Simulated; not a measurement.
# Calculated records

```
! title: LiMg (Pm-3m): the cell at rest
! method: DFT PBEsol, scalar-relativistic, plane waves, PAW
! program: unnamed code
! settings of one run: cutoff 420 eV, 12×12×12 k-mesh, Methfessel-Paxton occupations, smearing width 0.15 eV
! cost: 3 runs, 3.2 s in all on 4 threads of Arm Neoverse V2, shared host (the runs of this entry)
! notes: The runs are without spin polarisation, although the cell has an odd electron count.
! space group after relaxation (within 0.01 Å): Pm-3m
! lattice constant a: 3.414 Å
! lattice constant b: 3.414 Å
! lattice constant c: 3.414 Å
! volume per atom: 19.9 Å³
CELL_PARAMETERS angstrom
3.41387 0.00000 0.00000
0.00000 3.41387 0.00000
0.00000 0.00000 3.41387
ATOMIC_POSITIONS crystal
Li 0.00000 0.00000 0.00000
Mg 0.50000 0.50000 0.50000
```

[Logs are printed without paths, hosts, clocks, repeated set-up lines and the standing remarks that a program may print on its own settings, such as how far it seeks lower states.]

[Hosts, paths, dates, database ids (printed as entryN), source tags and the programs' standing remarks are cut or masked in the printed files.]
